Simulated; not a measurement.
# CdMoO4 (I4_1/a): spin-orbit coupling beyond the local functionals

Wanted: gaps of CdMoO4 (I4_1/a) with and without spin-orbit coupling, with cost.

Main program and level: unnamed code; density functionals with and without spin-orbit coupling, plane waves, PAW.

## (1) Starting point

The structure is tetragonal, space group I4_1/a (No. 88). Conventional cell: a = 5.156 Å, b = 5.156 Å, c = 11.196 Å, α = 90.00°, β = 90.00°, γ = 90.00°. Nearest to Cd lie 8 O at 2.40 to 2.41 Å. Nearest to Mo lie 4 O at 1.78 Å. Nearest to O lie 1 Mo at 1.78 Å and 2 Cd at 2.40 to 2.41 Å. Farther neighbours and most contacts between anions are not listed.

Coordinates:

```cif
data_structure
_symmetry_space_group_name_H-M 'I4_1/a:1'
_symmetry_Int_Tables_number 88
_cell_length_a 5.1560
_cell_length_b 5.1560
_cell_length_c 11.1960
_cell_angle_alpha 90.000
_cell_angle_beta 90.000
_cell_angle_gamma 90.000
_cell_volume 297.64
loop_
_atom_site_label
_atom_site_type_symbol
_atom_site_symmetry_multiplicity
_atom_site_Wyckoff_symbol
_atom_site_fract_x
_atom_site_fract_y
_atom_site_fract_z
_atom_site_occupancy
Cd1 Cd 4 a 0.00000 0.50000 0.25000 1
Mo1 Mo 4 b 0.50000 0.00000 0.25000 1
O1 O 16 f 0.74382 0.84346 0.16350 1
```

Geometry: measured cell, ions relaxed with LDA. The runs that relaxed it are not among those shown. The default PAW set here is soft_2. Its files were made with PBE.

## (2) HSE06, 4×4×4 mesh

This step: DFT, HSE06, plane waves, PAW.

Contents of input.yaml:

```yaml
crystal:
  lattice:
    - [-2.578, 2.578, 5.598]
    - [2.578, -2.578, 5.598]
    - [2.578, 2.578, -5.598]
  atoms:
    - { symbol: Cd, position: [0.75, 0.25, 0.5] }
    - { symbol: Cd, position: [0.0, 0.0, 0.0] }
    - { symbol: Mo, position: [0.25, 0.75, 0.5] }
    - { symbol: Mo, position: [0.5, 0.5, 0.0] }
    - { symbol: O, position: [0.0069584136, 0.907320453, 0.5872757431] }
    - { symbol: O, position: [0.657320453, 0.57004471, 0.4003620394] }
    - { symbol: O, position: [0.32004471, 0.4196826705, 0.4127242569] }
    - { symbol: O, position: [0.1696826705, 0.2569584136, 0.5996379606] }
    - { symbol: O, position: [0.7430415864, 0.342679547, 0.9127242569] }
    - { symbol: O, position: [0.092679547, 0.67995529, 0.0996379606] }
    - { symbol: O, position: [0.42995529, 0.8303173295, 0.0872757431] }
    - { symbol: O, position: [0.5803173295, 0.9930415864, 0.9003620394] }
kpoints:
  mp_grid: { grid: [4, 4, 4] }
  band_path:
    path:
      - [0.0, 0.0, 0.0]
      - [0.0, 0.0, 0.5]
      - [0.25, 0.25, 0.25]
      - [0.0, 0.5, 0.0]
      - [0.5, 0.5, -0.5]
      - [0.30302004, 0.69697996, -0.30302004]
      - [-0.30302004, 0.30302004, 0.30302004]
      - [-0.10604008, 0.10604008, 0.5]
      - [0.0, 0.0, 0.1]
      - [0.25, 0.25, -0.25]
      - [0.15, 0.15, -0.15]
    npoints: 1
hamiltonian:
  xc: hse06
scf:
  occupations: { method: fixed }
  n_extra_bands: 8
output:
  eigenvalues: true
  write_density: true
  write_potential: true
  elf: true
  volumetric_format: npy
```

On the command line:

```sh
> dft run input.yaml --threads 3 --pin off --max-ram 92160MiB --backend cuda --events-out ev --progress --plain --runs-dir out --devices 1 --max-vram 13GiB
```

Numbers of over 12 decimals in the logs are rounded to 6 here.

The program printed:

```text
scf.n_extra_bands = 8 over 58 filled bands (N_el = 116.0): the run solves 66 bands
GPUs: using 1 of 1 available (devices: 1).
Engine: dft, x86_64-unknown-linux-gnu
Pseudopotentials: kind: paw
Pseudopotential: Cd, paw, valence charge 20, recommended cutoff 420 eV (normal), Cd.paw
Pseudopotential: Mo, paw, valence charge 14, recommended cutoff 420 eV (normal), Mo.paw
Pseudopotential: O, paw, valence charge 6, recommended cutoff 420 eV (normal), O.paw
Functional definition: HSE06
  parameter a = 0.25
  parameter omega = 0.11/bohr
  exchange = pbe_x - a*pbe_x_sr(omega) + a*exact_x_sr(omega)
  correlation = pbe_c
davidson cushion auto → on  (no smearing: the cushion is to keep the highest requested band from converging to the state above it; pin scf.eigensolver.cushion to override)
device memory: the entry about to start is reckoned to put 4.2 GiB on a device that reports 62.4 GiB free (of which the cap on the GPU budget leaves the run 13.0 GiB)
GPU FFT provider: cuFFT
GPU libraries: cuBLAS 13.8.2, cuFFT 12.4.0, cuSOLVER 12.3.4
Crystal: 12 atoms, lattice volume = 148.819 Å³
Basis set: ecut = 420 eV, 2899 PW (Γ)
Bands: 66, of which v1, the nominal top of the filled ones, is band 58 counted from 1 (57 counted from 0)
Symmetry: 8 space group operations
Space group: I41/a (ITA 88), of the structure as read, at distance tolerance 5.3e-5 Å
k-points: 14 of 64
Non-local potential: Cd, projectors of the file, l = 0: 3, l = 1: 2, l = 2: 2, l = 3: 1
Non-local potential: Mo, projectors of the file, l = 0: 3, l = 1: 2, l = 2: 2, l = 3: 1
Non-local potential: O, projectors of the file, l = 0: 2, l = 1: 2, l = 2: 1
PAW form: soft (Blöchl's): semilocal exchange-correlation on the pseudo side does not see the compensation charge
PAW frozen core: Cd, regenerated for the run's functional, and the local potential with it (the file was generated under x = pbe(κ = 0.804, μ = 0.219515), c = pbe(β = 0.066725))
PAW frozen core: Mo, regenerated for the run's functional, and the local potential with it (the file was generated under x = pbe(κ = 0.804, μ = 0.219515), c = pbe(β = 0.066725))
PAW frozen core: O, regenerated for the run's functional, and the local potential with it (the file was generated under x = pbe(κ = 0.804, μ = 0.219515), c = pbe(β = 0.066725))
PAW one-centre angular grid: Cd, 590 points (default); XC on 64 Gauss nodes
PAW one-centre angular grid: Mo, 590 points (default); XC on 64 Gauss nodes
PAW one-centre angular grid: O, 110 points (default); XC on 96 Gauss nodes
Initial density: superposition of atomic densities (neutral atoms: chi_scale 0, normalization atom), corrected by the library's trained network
Initial wavefunctions: pseudopotential atomic-orbital guess
GPU buffer pool allocated for 91125 grid points (all kernels)
[...]
Frozen-core exchange: fock
SCF iter   1: F=—  HF=-30970.157409 eV  |F-HF|=—  |Δ(HF+E_count)|=         —  Δρ=1.65e-4  dr2=5.36e-5  ethr=1.02e-6  ⟨swp⟩=3.2  Hψ=2227  notcnv=0
preconditioner: auto → none  [insulator: Δε(μ)=3.847 eV  Ē_g=12.613 eV  n_scr=36 (ndim 8)  ℏωp=27.9 eV  f_vac=0.053]
iter 2 solved again at ethr=4.48e-10 eV; its pass at ethr=4.25e-8 eV (dr2=5.20e-7 eV) is discarded
SCF iter   2: F=—  HF=-30970.157399 eV  |F-HF|=—  |Δ(HF+E_count)|=   9.96e-6  Δρ=3.46e-5  dr2=9.32e-7  ethr=4.48e-10  ⟨swp⟩=3.9  Hψ=4867  notcnv=0
SCF iter   3: F=—  HF=-30970.157401 eV  |F-HF|=—  |Δ(HF+E_count)|=   2.31e-6  Δρ=1.15e-5  dr2=1.35e-7  ethr=4.48e-10  ⟨swp⟩=5.1  Hψ=2874  notcnv=0  defer=4
SCF iter   4: F=-30970.157401 eV  HF=-30970.157401 eV  |F-HF|=1.95e-8  |Δ(HF+E_count)|=   3.44e-8  Δρ=4.38e-6  dr2=2.79e-8  ethr=8.55e-11  ⟨swp⟩=3.4  Hψ=2707  notcnv=0
SCF 3 converged in 4 iterations: F = -30970.157401 eV  dr2 = 2.79e-8
hybrid outer 2: dexx = +3.654e-6 eV, tail = 1.52e-7 eV, Δε = 4.83e-3 eV (about 1.50e-4 eV left of the loop's levels)
device memory: the entry about to start is reckoned to put 1.4 GiB on a device that reports 57.6 GiB free (of which the cap on the GPU budget leaves the run 13.0 GiB)
NSCF: frozen V_eff on 11 k-points
hybrid SCF converged: 2 outer / 11 inner (+4 warm-up), last move |dexx| = 3.65e-6 eV, tail = 1.52e-7 eV
Stability not checked: this state was not tested for a lower state beside it, because the functional holds exact exchange (a hybrid, or Hartree-Fock), whose exchange loop this test does not read (fock_operator; see scf.lower_state_search)
Free energy (F): -30970.157402 eV
Frozen-core exchange: fock
Harris-Foulkes:  -30970.157402 eV  (|F-HF|=1.95e-8)
Internal energy: -30970.157402 eV  (E = F + TS)
E sigma→0 (E₀):  -30970.157402 eV
Fermi energy:    7.796883 eV
--- Per-component energies (eV) ---
  E_band       = -1537.456160
  E_kinetic    = 3291.139928
  E_local      = -11374.380550  (includes V_loc(G=0)·N_el)
  E_nonlocal   = 726.326291
  E_hartree    = 4700.610493
  E_xc         = -1044.035866
  E_vxc        = -1306.154779  (∫ρ·V_xc dr)
  E_exx        = -413.809803  (= α·E_x^exact, valence–valence)
  E_paw        = -15693.514965  (= ΣΔE_a)
  E_vpaw       = -1448.005184  (= ΣTr[D̂ρ^β])
  E_aug_tail   = 0.019509  (compensation charges beyond the density's cutoff)
  E_ewald      = -11160.216658
  E_core_change = -2.295779  (= ΣΔE_core)
  E_smearing   = -0.000000  (= −TS)
  E_closure    = -0.000000  (closes the sum)
  Σ components = -30970.157402   (vs F -30970.157402, Δ=0.00e0)
--- Band table (eV; the first three rows and the last of 14) ---
  k-point 0: bands = [... 54 lower, 7.2348, 7.5543, 7.7969, 7.7969, 11.6628, 12.8678, 13.2716, 13.2984, ... 4 higher]
  k-point 1: bands = [... 54 lower, 7.2127, 7.3078, 7.3449, 7.7311, 12.3547, 13.0639, 13.1988, 13.3206, ... 4 higher]
  k-point 2: bands = [... 54 lower, 7.1949, 7.1949, 7.2695, 7.2695, 13.1039, 13.1039, 13.2859, 13.2859, ... 4 higher]
  k-point 13: bands = [... 54 lower, 7.5784, 7.5784, 7.6919, 7.6919, 11.9298, 11.9298, 13.2557, 13.2557, ... 4 higher]
```

Run time: 76 s. Hardware: 1 × NVIDIA H100 80GB HBM3 (shared by 6 runs) with 3 threads of AMD EPYC 7R13 (Zen 3), shared host; peak memory 1.9 GiB.

Reading the cycles: dr2 is the Hartree energy of the density residual (eV), the measure of convergence; HF is the Harris–Foulkes estimate of the energy, which meets the free energy F at convergence.

This step gave:

```yaml
gap: 3.835 eV
valence_top_at: k = (0.000, 0.000, 0.100)
conduction_bottom_at: k = (0.250, 0.250, -0.250)
least_direct_gap: 3.866 eV
exact_exchange_fraction: 0.25
```

The gap is indirect, with the least direct gap 0.03 eV higher.

## (3) HSE06+SOC, 4×4×4 mesh

Spin-orbit coupling can split or shift the edges; a non-collinear run measures by how much.

This step: DFT, HSE06 with spin-orbit coupling, plane waves, PAW.

Edit input.yaml of step 2 so:

```diff
@@ -38,8 +38,7 @@
   occupations: { method: fixed }
-  n_extra_bands: 8
+  n_extra_bands: 16
+magnetization:
+  noncollinear: true
+  spin_orbit: true
 output:
   eigenvalues: true
-  write_density: true
-  write_potential: true
-  elf: true
-  volumetric_format: npy
```

The program printed:

```text
[...]
GPUs: using 1 of 1 available (devices: 1).
[...]
non-collinear run that drives no moment, with spin-orbit: no starting moment large enough to seed its density (crystal.atoms[].spin), no starting occupations that ask for one, no magnetisation constraint and no magnetic field, so the semilocal B_xc is pinned to zero
[...]
GPU FFT provider: cuFFT
GPU libraries: cuBLAS 13.8.2, cuFFT 12.4.0, cuSOLVER 12.3.4
Crystal: 12 atoms, lattice volume = 148.819 Å³
Basis set: ecut = 420 eV, 2899 PW (Γ)
Bands: 132, of which v1, the nominal top of the filled ones, is band 116 counted from 1 (115 counted from 0)
Symmetry: 8 space group operations + 8 with time reversal
[...]
k-points: 14 of 64
Projection manifold: j_resolved (fully-relativistic pseudo-atomic orbitals)
[...]
GPU buffer pool allocated for 91125 grid points (all kernels)
[...]
SCF iter   1: F=—  HF=-30979.586817 eV  |F-HF|=—  |Δ(HF+E_count)|=         —  Δρ=1.41e-1  dr2=4.27e1  dr2_m=0.00e0 (ungated)  ethr=1.00e-1  |M|=0.00e0 ∫|m|=0.00e0 μB  |m|>n=0.0e0 m-floor=0.0e0 τ_xc=0.0e0  β_m=0.30  ⟨swp⟩=4.1  Hψ=6751  notcnv=0
[...]
SCF iter   6: F=-30969.088389 eV  HF=-30969.088234 eV  |F-HF|=1.55e-4  |Δ(HF+E_count)|=   4.09e-3  Δρ=6.89e-4  dr2=2.48e-4  dr2_m=0.00e0 (ungated)  ethr=9.21e-6  |M|=0.00e0 ∫|m|=0.00e0 μB  |m|>n=0.0e0 m-floor=0.0e0 τ_xc=0.0e0  ⟨swp⟩=2.0  Hψ=4074  notcnv=0
SCF 1 stopped early in 6 iterations: F = -30969.088389 eV  dr2 = 2.48e-4
[...]
GPU FFT provider: cuFFT
GPU libraries: cuBLAS 13.8.2, cuFFT 12.4.0, cuSOLVER 12.3.4
Projection manifold: j_resolved (fully-relativistic pseudo-atomic orbitals)
[...]
GPU buffer pool allocated for 91125 grid points (all kernels)
[...]
Frozen-core exchange: fock
SCF iter   1: F=—  HF=-30966.566371 eV  |F-HF|=—  |Δ(HF+E_count)|=         —  Δρ=2.01e-2  dr2=1.05e0  dr2_m=0.00e0 (ungated)  ethr=2.14e-6  |M|=0.00e0 ∫|m|=0.00e0 μB  |m|>n=0.0e0 m-floor=0.0e0 τ_xc=0.0e0  β_m=0.30  ⟨swp⟩=6.0  Hψ=8911  notcnv=0
[...]
SCF iter   6: F=-30966.403010 eV  HF=-30966.403041 eV  |F-HF|=3.15e-5  |Δ(HF+E_count)|=   2.94e-4  Δρ=1.40e-4  dr2=5.72e-5  dr2_m=0.00e0 (ungated)  ethr=6.79e-7  |M|=0.00e0 ∫|m|=0.00e0 μB  |m|>n=0.0e0 m-floor=0.0e0 τ_xc=0.0e0  ⟨swp⟩=3.0  Hψ=4364  notcnv=0
SCF 2 stopped early in 6 iterations: F = -30966.403010 eV  dr2 = 5.72e-5
[...]
hybrid outer 1: dexx = +7.357e-2 eV, tail = 2.62e-4 eV
GPU FFT provider: cuFFT
GPU libraries: cuBLAS 13.8.2, cuFFT 12.4.0, cuSOLVER 12.3.4
Projection manifold: j_resolved (fully-relativistic pseudo-atomic orbitals)
GPU buffer pool allocated for 91125 grid points (all kernels)
[...]
Frozen-core exchange: fock
SCF iter   1: F=—  HF=-30966.402439 eV  |F-HF|=—  |Δ(HF+E_count)|=         —  Δρ=1.05e-4  dr2=1.86e-5  dr2_m=0.00e0 (ungated)  ethr=1.13e-6  |M|=0.00e0 ∫|m|=0.00e0 μB  |m|>n=0.0e0 m-floor=0.0e0 τ_xc=0.0e0  β_m=0.30  ⟨swp⟩=3.2  Hψ=4394  notcnv=0
[...]
SCF iter   5: F=-30966.402442 eV  HF=-30966.402442 eV  |F-HF|=1.24e-8  |Δ(HF+E_count)|=   3.85e-8  Δρ=2.86e-6  dr2=2.92e-8  dr2_m=0.00e0 (ungated)  ethr=1.97e-10  |M|=0.00e0 ∫|m|=0.00e0 μB  |m|>n=0.0e0 m-floor=0.0e0 τ_xc=0.0e0  ⟨swp⟩=3.0  Hψ=4605  notcnv=0
SCF 3 converged in 5 iterations: F = -30966.402442 eV  dr2 = 2.92e-8
[...]
NSCF: frozen V_eff on 11 k-points
[...]
Magnetization: |M| = 0.0000 μB,  M = (+0.0000, +0.0000, +0.0000) μB
Absolute magnetization: 0.0000 μB (∫|m|)
  site 0: m = (+0.0000, +0.0000, +0.0000) μB, |m| = 0.0000 μB  (R = 0.99 Å)
  site 1: m = (+0.0000, +0.0000, +0.0000) μB, |m| = 0.0000 μB  (R = 0.99 Å)
  site 2: m = (+0.0000, +0.0000, +0.0000) μB, |m| = 0.0000 μB  (R = 0.73 Å)
  site 3: m = (+0.0000, +0.0000, +0.0000) μB, |m| = 0.0000 μB  (R = 0.73 Å)
  site 4: m = (+0.0000, +0.0000, +0.0000) μB, |m| = 0.0000 μB  (R = 0.73 Å)
  site 5: m = (+0.0000, +0.0000, +0.0000) μB, |m| = 0.0000 μB  (R = 0.73 Å)
  site 6: m = (+0.0000, +0.0000, +0.0000) μB, |m| = 0.0000 μB  (R = 0.73 Å)
  site 7: m = (+0.0000, +0.0000, +0.0000) μB, |m| = 0.0000 μB  (R = 0.73 Å)
  site 8: m = (+0.0000, +0.0000, +0.0000) μB, |m| = 0.0000 μB  (R = 0.73 Å)
  site 9: m = (+0.0000, +0.0000, +0.0000) μB, |m| = 0.0000 μB  (R = 0.73 Å)
  site 10: m = (+0.0000, +0.0000, +0.0000) μB, |m| = 0.0000 μB  (R = 0.73 Å)
  site 11: m = (+0.0000, +0.0000, +0.0000) μB, |m| = 0.0000 μB  (R = 0.73 Å)
Free energy (F): -30966.402442 eV
Frozen-core exchange: fock
[...]
Internal energy: -30966.402442 eV  (E = F + TS)
E sigma→0 (E₀):  -30966.402442 eV
Fermi energy:    7.803482 eV
[...]
--- Band table (eV; the first three rows and the last of 14) ---
  k-point 0: bands = [... 112 lower, 7.7945, 7.7945, 7.8035, 7.8035, 11.6650, 11.6650, 12.8682, 12.8682, ... 12 higher]
  k-point 1: bands = [... 112 lower, 7.3517, 7.3517, 7.7342, 7.7342, 12.3544, 12.3544, 13.0627, 13.0627, ... 12 higher]
  k-point 2: bands = [... 112 lower, 7.2725, 7.2725, 7.2725, 7.2725, 13.1023, 13.1023, 13.1023, 13.1023, ... 12 higher]
  k-point 13: bands = [... 112 lower, 7.6948, 7.6948, 7.6948, 7.6948, 11.9311, 11.9311, 11.9311, 11.9311, ... 12 higher]
```

Elapsed: 3.8 min, on 1 × NVIDIA H100 80GB HBM3 (shared by 6 runs) with 3 threads; peak memory 3.6 GiB; 7.5 min of CPU time.

This step gave:

```yaml
gap: 3.835 eV
valence_top_at: k = (0.000, 0.000, 0.100)
conduction_bottom_at: k = (0.250, 0.250, -0.250)
least_direct_gap: 3.862 eV
exact_exchange_fraction: 0.25
```

The gap is that of HSE06.

## (4) Together

Times are wall times on 1 × NVIDIA H100 80GB HBM3 (shared by 6 runs) with 3 threads of AMD EPYC 7R13 (Zen 3), shared host, good to a factor of about two.

```csv
level,gap (eV),with coupling (eV),change (eV),time,with coupling
HSE06,3.84,3.83,−0.0005,76 s,3.8 min
```

## (5) Outcome

```json
{
 "HSE06": "3.84 eV",
 "HSE06+SOC": "3.83 eV"
}
```

**Reading.** Spin-orbit coupling changes the gap by −0.0005 eV and the least direct gap by −0.004 eV.

[Paths, hosts, dates, memory and timing lines, banners, echoed tables and standing remarks are left out of the program output.]

[Logs are printed without paths, hosts, clocks, repeated set-up lines and the standing remarks that a program may print on its own settings, such as how far it seeks lower states.]

[Runs of the session that timed out or met a known fault of the program may be left out.]

[Cells called generated may have been cut or substituted from an entry of the Crystallography Open Database or the Materials Project.]

[Hosts, paths, dates, database ids (printed as entryN), source tags and the programs' standing remarks are cut or masked in the printed files.]
